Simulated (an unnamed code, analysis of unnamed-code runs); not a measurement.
# A hop of F in Cs2HgF4 (I4/mmm), charge +1, part 2 of 4

How high is the barrier when F changes place in Cs2HgF4 (I4/mmm)? The case: V_F hop (3.2 Å), charge +1, in a cell of 28 host atoms with 1 F taken out.

unnamed code; plane-wave PAW DFT, PBEsol; nudged elastic band between two relaxed defect structures at fixed charge in a uniform background.

So far: The structure; Relaxation of the start point, charge +1.

## 3. Relaxation of the end point, charge +1

Level of this step: plane-wave PAW DFT, PBEsol; relaxation of all atoms of a defect supercell at fixed charge in a uniform background (unnamed code).

The end point is relaxed in the same cell and settings, so that the two energies compare. Atoms more than 3.2 Å from the middle of the hop start where the first relaxation left them, the nearer ones on or close to their ideal places, with small random displacements.

Input file qp1.end/input.yaml:

```yaml
crystal:
  lattice:
    - [0.0, -9.3073282, 0.0]
    - [9.3073282, 0.0, 0.0]
    - [-2.32683205, 2.32683205, 7.13660657]
  atoms:
    - { symbol: Cs, position: [0.17686095, 0.17650901, 0.71958389] }
    - { symbol: Cs, position: [0.32088319, 0.32088319, 0.28353278] }
[... 2 atom lines left out ...]
    - { symbol: F, position: [0.43973193, 0.44028009, 0.6624773] }
[... 2 atom lines left out ...]
    - { symbol: Cs, position: [0.18083773, 0.67896311, 0.71553] }
    - { symbol: Cs, position: [0.32088319, 0.82088319, 0.28353278] }
    - { symbol: Hg, position: [0.00076349, 0.5000329, 0.00463294] }
    - { symbol: F, position: [0.08009245, 0.57564128, 0.30650823] }
[... 2 atom lines left out ...]
    - { symbol: F, position: [0.577681, 0.577681, 0.310724] }
[... 5 atom lines left out ...]
    - { symbol: F, position: [0.5, 0.25, 0.0] }
[... 3 atom lines left out ...]
    - { symbol: Hg, position: [0.5, 0.5, 0.0] }
[... 1 atom line left out ...]
    - { symbol: F, position: [0.5, 0.75, 0.0] }
    - { symbol: F, position: [0.74630227, 0.50830604, 0.03442966] }
total_charge: 1
basis:
  ecutwfc: 420
  xc_grid: 2
hamiltonian:
  xc: pbesol
kpoints:
  mp_grid: { grid: [1, 1, 1], shift: [0.25, 0.25, 0.25] }
scf:
  occupations: { method: fixed }
  max_iter: 120
output:
  forces: true
relax:
  f_tol: 0.015
  max_steps: 70
  random_displacement: { amplitude: 0.01, seed: 8677 }
```

Command:

```
dft run input.yaml --threads 4 --pin off --max-ram 7536MiB --backend cpu --events-out ev --progress --plain --runs-dir out
```

Numbers of over 12 decimals in the logs are rounded to 6 here.

The log of the run:

```text
[...]
Crystal: 27 atoms, lattice volume = 618.218 Å³
Basis set: ecut = 420 eV, 12065 PW (Γ), exchange–correlation on 128×128×108 points (8 copies of the dense FFT grid, shifted against one another)
Bands: 155, of which v1, the nominal top of the filled ones, is band 128 counted from 1 (127 counted from 0)
Symmetry: 1 space group operations
k-points: 1
[...]
SCF iter   1: F=—  HF=-111387.232407 eV  |F-HF|=—  |Δ(HF+E_count)|=         —  Δρ=9.99e-3  dr2=7.61e-1  ethr=1.77e-3  ⟨swp⟩=5.0  Hψ=457  notcnv=0  defer=25
[...]
SCF iter   9: F=-111387.021741 eV  HF=-111387.021741 eV  |F-HF|=3.07e-7  |Δ(HF+E_count)|=   1.14e-5  Δρ=1.88e-5  dr2=1.62e-6  ethr=2.20e-9  ⟨swp⟩=4.0  Hψ=493  notcnv=0
SCF 1 converged in 9 iterations: F = -111387.021741 eV  dr2 = 1.62e-6
[...]
- { symbol: F, position: [0.010608, 0.253107, 0.003818] }
    - { symbol: F, position: [0.251241, 0.000348, 0.001264] }
    - { symbol: Cs, position: [0.181336, 0.691182, 0.703176] }
    - { symbol: Cs, position: [0.324100, 0.834122, 0.290714] }
    - { symbol: Hg, position: [0.002196, 0.499205, -0.003799] }
    - { symbol: F, position: [0.109314, 0.574698, 0.292654] }
    - { symbol: F, position: [0.427434, 0.927588, 0.694695] }
    - { symbol: F, position: [0.009117, 0.745184, -0.007166] }
    - { symbol: F, position: [0.545124, 0.576801, 0.303564] }
    - { symbol: Cs, position: [0.683162, 0.174468, 0.722194] }
    - { symbol: Cs, position: [0.823797, 0.310757, 0.285681] }
    - { symbol: Hg, position: [0.501269, 0.002373, 0.004660] }
[...]
- { symbol: F, position: [0.751133, 0.000200, 0.000747] }
    - { symbol: Cs, position: [0.678572, 0.689436, 0.716735] }
    - { symbol: Cs, position: [0.819388, 0.826694, 0.280295] }
    - { symbol: Hg, position: [0.500503, 0.501520, 0.006546] }
    - { symbol: F, position: [0.919953, 0.922276, 0.687552] }
    - { symbol: F, position: [0.491918, 0.747555, -0.001365] }
    - { symbol: F, position: [0.751586, 0.500489, 0.002269] }
[key lines of the parts left out:]
SCF converged after 8 iterations
Free energy (F): -111387.742699 eV
Fermi energy:    4.285024 eV
```

Run time: 8.3 s. Hardware: 4 threads of AMD EPYC 9R45, shared host; peak memory 0.92 GiB; 30 s of CPU time.

The steps of the relaxation:

```
step  energy less that of the first step (eV)  largest force component (eV/Å)
   1                                   0.0000                          1.0811
   2                                  -0.5273                          0.4630
   3                                  -0.6779                          0.1192
   4                                  -0.7159                          0.0728
   5                                  -0.7200                          0.0286
   6                                  -0.7210                          0.0035
```

The atoms that moved most (Å, from the sites as typed, ahead of the random displacement, the mean shift of all atoms taken out):

```
atom      dx      dy      dz  length
  F5  -0.240   0.529   0.336   0.672
 F19  -0.024  -0.326  -0.022   0.328
 F11   0.025  -0.304  -0.101   0.321
 F14   0.010   0.287  -0.053   0.292
 F27   0.004  -0.124  -0.231   0.262
 Cs2  -0.140   0.034   0.110   0.181
 Cs8   0.144  -0.033  -0.090   0.173
  F6   0.035  -0.120   0.082   0.150
```

Neighbours of F14 at the end:

```
atom  distance (Å)
Hg24         2.138
Cs22         2.963
 F20         3.126
 Cs9         3.162
 F26         3.173
 Cs2         3.231
 F27         3.391
Cs23         3.534
Cs16         3.590
```

This step gave:

```
free energy                                                                                       : -111387.7427 eV
r.m.s. move of the farther half of the atoms                                                      : 0.09208 Å
largest move from the ideal geometry of this structure, a common shift of the far atoms taken out : 0.3975 Å
```

The relaxation gained 0.721 eV and ended with a largest force component of 0.0035 eV/Å. The end lies 0.014 eV below the start.

[end of part 2 of 4]

[Logs are printed without paths, hosts, clocks, repeated set-up lines and the standing remarks that a program may print on its own settings, such as how far it seeks lower states.]

[Hosts, paths, dates, database ids (printed as entryN), source tags and the programs' standing remarks are cut or masked in the printed files.]
